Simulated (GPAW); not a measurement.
# N K-edge XANES of N on a B site in SiB6

Aim: near-edge spectra at the defect, next to it and farther off in N on a B site in SiB6.

Calculated with GPAW 26.7.0; X-ray absorption from dipole matrix elements to empty bands, plane-wave PAW PBE.

### Step 1. The starting structure

The cell holds 28 atoms: 4 Si, 1 N and 23 B. Its edges and angles: a = 7.153 Å, b = 7.153 Å, c = 7.153 Å, α = 109.5°, β = 109.5°, γ = 109.5°. It derives from SiB6. N on a B site, neutral, in a 28-site supercell of SiB6.

Structure file:

```xyz
28
Lattice="4.1300 4.1300 4.1300 -4.1300 4.1300 -4.1300 -4.1300 -4.1300 4.1300" Properties=species:S:1:pos:R:3 pbc="T T T"
Si    0.0000    0.0000    0.0000
Si   -4.1300    0.0000    0.0000
Si    0.0000    0.0000    4.1300
Si    0.0000    4.1300    0.0000
N     2.0650    2.0650    3.2627
B    -2.0650    2.0650    3.2627
B    -2.0650   -2.0650    3.2627
B    -2.0650    2.0650   -0.8673
B    -2.0650   -2.0650    4.9973
B    -2.0650    2.0650    0.8673
B     2.0650    2.0650    4.9973
B    -2.0650    2.0650    4.9973
B     2.0650    3.2627    2.0650
B    -2.0650    3.2627    2.0650
B    -2.0650   -0.8673    2.0650
B    -2.0650    3.2627   -2.0650
B    -4.9973    2.0650    2.0650
B    -0.8673    2.0650    2.0650
B    -4.9973    2.0650   -2.0650
B    -4.9973   -2.0650    2.0650
B    -2.0650    4.9973   -2.0650
B    -2.0650    0.8673    2.0650
B    -2.0650    4.9973    2.0650
B     2.0650    4.9973    2.0650
B     0.8673    2.0650    2.0650
B    -3.2627    2.0650    2.0650
B    -3.2627   -2.0650    2.0650
B    -3.2627    2.0650   -2.0650
```

### Step 2. Relaxation

Bond lengths around the absorber set the edge shape, so the atoms are relaxed before any spectrum.

relax.py reads:

```python
import numpy as np
from ase import Atoms
from ase.parallel import parprint, paropen
from gpaw import GPAW, PW, FermiDirac, Mixer, MixerDif, setup_paths
from ase.optimize import BFGS

atoms = Atoms('Si4NB23',
    cell=[[4.13, 4.13, 4.13],
     [-4.13, 4.13, -4.13],
     [-4.13, -4.13, 4.13]],
    scaled_positions=[[0, 0, 0],
     [0, 0.5, 0.5],
     [0.5, 0, 0.5],
     [0.5, 0.5, 0],
     [0.645, 0, 0.145],
     [0.645, 0.5, 0.645],
     [0.145, 0, 0.645],
     [0.145, 0.5, 0.145],
     [0.355, 0, 0.855],
     [0.355, 0.5, 0.355],
     [0.855, 0, 0.355],
     [0.855, 0.5, 0.855],
     [0.645, 0.145, 0],
     [0.645, 0.645, 0.5],
     [0.145, 0.145, 0.5],
     [0.145, 0.645, 0],
     [0.5, 0.855, 0.855],
     [0.5, 0.355, 0.355],
     [0, 0.855, 0.355],
     [0, 0.355, 0.855],
     [0.355, 0.855, 0],
     [0.355, 0.355, 0.5],
     [0.855, 0.855, 0.5],
     [0.855, 0.355, 0],
     [0.5, 0.145, 0.145],
     [0.5, 0.645, 0.645],
     [0, 0.145, 0.645],
     [0, 0.645, 0.145]],
    pbc=True)
atoms.calc = GPAW(legacy_gpaw=True, mode=PW(450, force_complex_dtype=True), xc='PBE', setups={},
    kpts={'size': (3, 3, 3), 'gamma': True}, occupations=FermiDirac(0.08),
    charge=0, mixer=Mixer(0.1, 5, 50), maxiter=150,
    convergence={'density': 0.0001, 'eigenstates': 1e-6}, txt='relax.txt')
steps = []
opt = BFGS(atoms, logfile='-')
opt.attach(lambda: steps.append([atoms.get_potential_energy(), float(np.linalg.norm(atoms.get_forces(), axis=1).max())]))
done = opt.run(fmax=0.06, steps=35)
out = dict(done=bool(done), steps=steps, frac=atoms.get_scaled_positions().tolist())
import json
with paropen('out.json', 'w') as f:
    json.dump(out, f)
```

Command:

```console
$ OMP_NUM_THREADS=1 mpirun -n 4 gpaw python relax.py
```

Numbers of over 12 decimals in the logs are rounded to 6 here.

Output:

```text
Input parameters:
  convergence: {density: 0.0001,
                eigenstates: 1e-06}
  kpts: {gamma: True,
         size: (3, 3, 3)}
  maxiter: 150
  mixer: {backend: pulay,
          beta: 0.1,
          method: separate,
          nmaxold: 5,
          weight: 50}
  mode: {ecut: 450.000000,
         force_complex_dtype: True,
         name: pw}
  occupations: {fixmagmom: False,
                name: fermi-dirac,
[...]
26 B     0.00713    0.00002    0.02653
 27 B     0.00659   -0.00006   -0.01225
Step     Time          Energy          fmax
BFGS:    0 23:27:25     -167.603938        3.095507
BFGS:    1 23:27:55     -168.957513        1.480788
BFGS:    2 23:28:15     -169.006161        0.988258
BFGS:    3 23:28:39     -169.070758        0.368680
[...]
BFGS:   28 23:38:51     -172.727588        0.080332
BFGS:   29 23:39:08     -172.728606        0.049162
[key lines of the parts left out:]
Converged after 8 iterations.
Dipole moment: (9.719099, 9.719099, 4.010158) |e|*Ang
Free energy:   -172.728606
Fermi level: 6.68116
```

Elapsed: 12 min, on 4 MPI ranks of Arm Neoverse V1, shared host; peak memory 0.3 GiB; 50 min of CPU time.

In 29 steps the energy fell by 5131 meV (energies extrapolated to zero smearing) and the largest force to 0.049 eV/Å. Atom 2 (Si; the text counts from 1, the script from 0) is among those that moved most, by 0.87 Å.

### Step 3. Ground state of the crystal

The ground state comes first: it tells whether the system has a gap, which decides how the excited electron is treated.

scf.py reads:

```python
import numpy as np
from ase import Atoms
from ase.parallel import parprint, paropen
from gpaw import GPAW, PW, FermiDirac, Mixer, MixerDif, setup_paths
from gpaw.test import gen
setup_paths.insert(0, '.')
gen('N', name='nch1s', xcname='PBE', corehole=(1, 0, 0), write_xml=True)
from gpaw.mpi import world
world.barrier()

atoms = Atoms('Si4NB23',
    cell=[[4.13, 4.13, 4.13],
     [-4.13, 4.13, -4.13],
     [-4.13, -4.13, 4.13]],
    scaled_positions=[[0.9533567, 1, 0.8713054],
     [0.9536696, 0.582358, 0.4536377],
     [0.3713078, 1, 0.4533103],
     [0.3713117, 0.417642, 0.8712798],
     [0.6554864, 0, 0.1555099],
     [0.6755407, 0.5000006, 0.6755531],
     [0.1590808, 0, 0.6590785],
     [0.1755401, 0.4999994, 0.1755525],
     [0.3709446, 0, 0.8709649],
     [0.373918, 0.500003, 0.3739298],
     [0.8429575, 0, 0.3429816],
     [0.873915, 0.499997, 0.8739268],
     [0.6673868, 0.1493756, 0.0180295],
     [0.6687426, 0.6486573, 0.52009],
     [0.1433541, 0.1512471, 0.4920847],
     [0.175415, 0.6500471, 0.0253971],
     [0.5180112, 0.8506244, 0.8686539],
     [0.5253679, 0.3499529, 0.3753499],
     [0.992107, 0.8487529, 0.3408376],
     [0.0200853, 0.3513427, 0.8714327],
     [0.3686256, 0.850625, 0.0180271],
     [0.3714084, 0.3513421, 0.5200936],
     [0.8408223, 0.8487473, 0.4921191],
     [0.87533, 0.3499529, 0.0253865],
     [0.5180006, 0.149375, 0.1674021],
     [0.5253771, 0.6500471, 0.6754336],
     [0.992075, 0.1512527, 0.6433718],
     [0.0200663, 0.6486579, 0.1687515]],
    pbc=True)
atoms.calc = calc = GPAW(legacy_gpaw=True, mode=PW(450, force_complex_dtype=True), xc='PBE', setups={4: 'nch1s'},
    kpts={'size': (3, 3, 3), 'gamma': True}, occupations=FermiDirac(0.05),
    charge=0, mixer=Mixer(0.1, 5, 50), maxiter=150,
    convergence={'density': 0.0001, 'eigenstates': 1e-6}, txt='scf.txt')
energy = atoms.get_potential_energy() + calc.get_reference_energy()
ef = calc.get_fermi_level()
out = dict(energy=energy, fermi=ef, forces=atoms.get_forces().tolist())
parprint(f'all-electron energy {energy:.4f} eV, Fermi level {ef:.4f} eV')
ev = np.array([[calc.get_eigenvalues(k, s) for k in range(len(calc.get_ibz_k_points()))] for s in range(calc.get_number_of_spins())])
out['homo'], out['lumo'], out['counts'] = ev[ev < ef].max(), ev[ev > ef].min(), sorted(set((ev < ef).sum((0, 2)).tolist()))
out['filled'] = (ev[:, 0] < ef).sum(1).tolist()
import json
with paropen('out.json', 'w') as f:
    json.dump(out, f)
```

Command:

```console
$ OMP_NUM_THREADS=1 mpirun -n 4 gpaw python scf.py
```

Output:

```text
Input parameters:
  convergence: {density: 0.0001,
                eigenstates: 1e-06}
  kpts: {gamma: True,
         size: (3, 3, 3)}
  maxiter: 150
  mixer: {backend: pulay,
          beta: 0.1,
          method: separate,
          nmaxold: 5,
          weight: 50}
  mode: {ecut: 450.000000,
         force_complex_dtype: True,
         name: pw}
  occupations: {fixmagmom: False,
                name: fermi-dirac,
                width: 0.05}
  setups: {4: nch1s}
  xc: PBE

Initialize ...

[... PAW data sets ...]

Reference energy: -48425.358645  # eV

Spin-paired calculation

[... convergence settings ...]
Symmetries present (total): 1
  [... symmetry matrices ...]

27 k-points: 3 x 3 x 3 Monkhorst-Pack grid
14 k-points in the irreducible part of the Brillouin zone
       k-points in crystal coordinates                weights
   0:     0.00000000    0.00000000    0.00000000          1/27
   1:     0.00000000    0.00000000    0.33333333          2/27
   2:     0.00000000    0.33333333   -0.33333333          2/27
   3:     0.00000000    0.33333333    0.00000000          2/27
   4:     0.00000000    0.33333333    0.33333333          2/27
   5:     0.33333333   -0.33333333   -0.33333333          2/27
   6:     0.33333333   -0.33333333    0.00000000          2/27
   7:     0.33333333   -0.33333333    0.33333333          2/27
   8:     0.33333333    0.00000000   -0.33333333          2/27
   9:     0.33333333    0.00000000    0.00000000          2/27
          ...
  13:     0.33333333    0.33333333    0.33333333          2/27

Wave functions: Plane wave expansion
  Cutoff energy: 450.000 eV
  Number of coefficients (min, max): 6098, 6126
  Pulay-stress correction: 0.000000 eV/Ang^3 (de/decut=0.000000)
  Using FFTW library
  Wavefunction extrapolation:
    Improved wavefunction reuse through dual PAW basis

Occupation numbers: Fermi-Dirac:
  width: 0.0500  # eV

Eigensolver
   Davidson(niter=2)

Densities:
  Coarse grid: 35*35*35 grid
  Fine grid: 70*70*70 grid
  Total Charge: 0.000000

Density mixing:
  Method: separate
  Backend: pulay
  Linear mixing parameter: 0.1
  old densities: 5
  Width of damping distribution: 1.1
  Damping of long wavelength oscillations: 50

[... Hamiltonian set-up ...]
Number of atoms: 28
Number of atomic orbitals: 112
Number of bands in calculation: 58
Number of valence electrons: 90
Bands to converge: occupied

... initialized

Initializing position-dependent things.

Density initialized from atomic densities
Creating initial wave functions:
  58 bands from LCAO basis set

                        B

              Si B     Si  B
                       B     B
              B  B B       N
          BSi B   B B   B   B
                B
              B  B
       B    Si B
                 B B
              B   B

Atomic positions and initial magnetic moments

Positions:
   0 Si    -3.791128    4.468872    3.405854    ( 0.0000,  0.0000,  0.0000)
   1 Si    -0.340007    4.470270    3.407041    ( 0.0000,  0.0000,  0.0000)
   2 Si    -4.468670    3.791330   -0.724327    ( 0.0000,  0.0000,  0.0000)
   3 Si    -3.789730   -0.340007    3.407041    ( 0.0000,  0.0000,  0.0000)
   4 N      2.064903    2.064903    3.349415    ( 0.0000,  0.0000,  0.0000)
   5 B     -2.065054    2.064951    3.515015    ( 0.0000,  0.0000,  0.0000)
   6 B     -2.064991   -2.064991    3.378998    ( 0.0000,  0.0000,  0.0000)
[...]
25 B     -3.304428    2.064961    2.274654    ( 0.0000,  0.0000,  0.0000)
  26 B      0.815471    2.064818    6.129722    ( 0.0000,  0.0000,  0.0000)
  27 B     -3.293027    2.064887   -1.899140    ( 0.0000,  0.0000,  0.0000)

Unit cell:
           periodic     x           y           z      points  spacing
  1. axis:    yes    4.130000    4.130000    4.130000    35     0.1669
  2. axis:    yes   -4.130000    4.130000   -4.130000    35     0.1669
  3. axis:    yes   -4.130000   -4.130000    4.130000    35     0.1669

  Lengths:   7.153370   7.153370   7.153370
  Angles:  109.471221 109.471221 109.471221

Effective grid spacing dv^(1/3) = 0.1873

iter:   1  -190.069491
iter:   2  -183.116721   -0.83  -0.71
iter:   3  -173.609674   -0.38  -0.79
iter:   4  -173.301436   -1.49  -1.23
iter:   5  -172.761604   -1.96  -1.22
iter:   6  -172.821334   -1.96  -1.57
iter:   7  -172.687851   -2.33  -1.75
iter:   8  -172.707130   -2.87  -2.24
iter:   9  -172.676609c  -3.28  -2.06
iter:  10  -172.676859c  -4.06  -2.81
iter:  11  -172.676305c  -5.33  -2.98
iter:  12  -172.676215c  -5.18  -3.15
iter:  13  -172.676209c  -6.06c -3.32
iter:  14  -172.676166c  -6.04c -3.42
iter:  15  -172.676173c  -6.90c -3.65
iter:  16  -172.676190c  -6.38c -3.73
iter:  17  -172.676175c  -6.79c -4.07c

Converged after 17 iterations.

Dipole moment: (9.716845, 9.716818, 4.009341) |e|*Ang

Energy contributions relative to reference atoms: (reference = -48425.358645)

Kinetic:       +158.244262
Potential:     -129.051559
External:        +0.000000
XC:            -201.759409
Entropy (-ST):   -0.044831
Local:           -0.087054
SIC:             +0.000000
--------------------------
Free energy:   -172.698591
Extrapolated:  -172.676175

Showing only first 2 kpts
 Kpt  Band  Eigenvalues  Occupancy
  0    43      5.57802    2.00000
  0    44      6.25369    1.99984
  0    45      6.25525    1.99983
  0    46      7.14383    0.00046

  1    43      5.14930    2.00000
  1    44      6.37905    1.99803
  1    45      6.88647    0.07633
  1    46      6.97095    0.01454

Fermi level: 6.72513

No gap
No difference between direct/indirect transitions

Forces in eV/Ang:
  0 Si    0.02221    0.02218   -0.00103
  1 Si   -0.02045    0.02098    0.00036
  2 Si   -0.02243   -0.02245   -0.00126
  3 Si    0.02174   -0.02120   -0.00281
  4 N     0.00039    0.00130   -0.02638
  5 B    -0.00003   -0.00023   -0.02114
  6 B    -0.00041   -0.00031   -0.02249
[...]
25 B     0.00330    0.00014    0.03279
 26 B    -0.00166   -0.00007    0.02790
 27 B    -0.00053   -0.00003   -0.01281
Scalar-relativistic atomic PBE calculation for N (Nitrogen, Z=7)
Core hole in 1s state (1s occupation: 2.0)
300 radial gridpoints.
|------------------------------------------------|
|------------------------------------------------|
[... the atom generator's iteration count ...]

Energy contributions:
-------------------------
Kinetic:      +54.339986
XC:            -6.566540
Potential:   -102.225710
-------------------------
Total:        -54.452265

state      eigenvalue         ekin         rmax
-----------------------------------------------
1s^2.0 :   -14.137683    22.057244        0.148
2s^2.0 :    -0.682897     2.376541        1.013
2p^3.0 :    -0.260504     1.824138        0.974
-----------------------------------------------
(units: Bohr and Hartree)

Generating PAW setup
Kinetic energy of the core from tauc = 44.141722
Cutoffs:
rc(s)=1.140
rc(p)=1.000
rc(d)=1.090
rc(vbar)=1.120
rc(comp)=1.090
rc(nct)=1.140

Kinetic energy of the core states: 44.114489
Charge: 0.0
Core electrons: 2.0
Valence electrons: 5.0
Pseudo-core charge: 0.012446
Shape function alpha=8.417
Pseudo-electron charge 5.019651
state    eigenvalue         norm
--------------------------------
2s(2) :    -0.682897     1.073459
*s    :     0.317103
2p(3) :    -0.260504     0.953429
*p    :     0.739496
*d    :     0.000000
--------------------------------

Diagonalizing with gridspacing h=0.050

state   all-electron     PAW
-------------------------------
2s:      -0.682897    -0.683965
2p:      -0.260504    -0.262602
*d:                    0.047814
*f:                    0.075943
-------------------------------
all-electron energy -48598.0348 eV, Fermi level 6.7251 eV
```

It took 61 s on 4 MPI ranks; peak memory 0.38 GiB.

The mesh shows no gap, so the system is treated as a metal and the core electron is put at the Fermi level (neutral cell).

### Step 4. Reference energy of the cell

The photon energy needs a difference of total energies, so the cell and mesh of the coming hole run are first run without a hole.

Changes to scf.py since step 3:

```diff
@@ -14,5 +14,5 @@
      [-4.13, -4.13, 4.13]],
-    scaled_positions=[[0.9533567, 1, 0.8713054],
+    scaled_positions=[[0.9533567, 0, 0.8713054],
      [0.9536696, 0.582358, 0.4536377],
-     [0.3713078, 1, 0.4533103],
+     [0.3713078, 0, 0.4533103],
      [0.3713117, 0.417642, 0.8712798],
@@ -44,3 +44,3 @@
 atoms.calc = calc = GPAW(legacy_gpaw=True, mode=PW(450, force_complex_dtype=True), xc='PBE', setups={4: 'nch1s'},
-    kpts={'size': (3, 3, 3), 'gamma': True}, occupations=FermiDirac(0.05),
+    kpts={'size': (3, 3, 3), 'gamma': True}, occupations=FermiDirac(0.1),
     charge=0, mixer=Mixer(0.1, 5, 50), maxiter=150,
```

Output:

```text
Input parameters:
  convergence: {density: 0.0001,
                eigenstates: 1e-06}
  kpts: {gamma: True,
         size: (3, 3, 3)}
  maxiter: 150
  mixer: {backend: pulay,
          beta: 0.1,
          method: separate,
          nmaxold: 5,
          weight: 50}
  mode: {ecut: 450.000000,
         force_complex_dtype: True,
         name: pw}
  occupations: {fixmagmom: False,
                name: fermi-dirac,
[...]
--------------------------------
2s(2) :    -0.682897     1.073459
*s    :     0.317103
2p(3) :    -0.260504     0.953429
*p    :     0.739496
*d    :     0.000000
--------------------------------

Diagonalizing with gridspacing h=0.050

state   all-electron     PAW
-------------------------------
2s:      -0.682897    -0.683965
2p:      -0.260504    -0.262602
*d:                    0.047814
*f:                    0.075943
-------------------------------
all-electron energy -48598.0466 eV, Fermi level 6.6546 eV
[key lines of the parts left out:]
Converged after 17 iterations.
Dipole moment: (9.721158, 9.721135, 4.009021) |e|*Ang
Free energy:   -172.752390
Fermi level: 6.65464
```

Elapsed: 61 s, on 4 MPI ranks; peak memory 0.37 GiB; 4.1 min of CPU time.

Reference energy: -48598.047 eV with the cores included.

(Continued in part 2 of 3.)

[Banner, clock and machine lines of the logs are left out without a mark of their own.]

[Logs are printed without paths, hosts, clocks, repeated set-up lines and the standing remarks that a program may print on its own settings, such as how far it seeks lower states.]

[Hosts, paths, dates, database ids (printed as entryN), source tags and the programs' standing remarks are cut or masked in the printed files.]

[Lists of maxima count a maximum above −3 eV only where it reaches 4 % of the highest in the window and stands out from its surroundings by 2 % of it (1.5 % where it reaches 55 %); shoulders and weaker maxima are passed over, and of the rest the first, up to two pre-edge ones and the few strongest are named.]
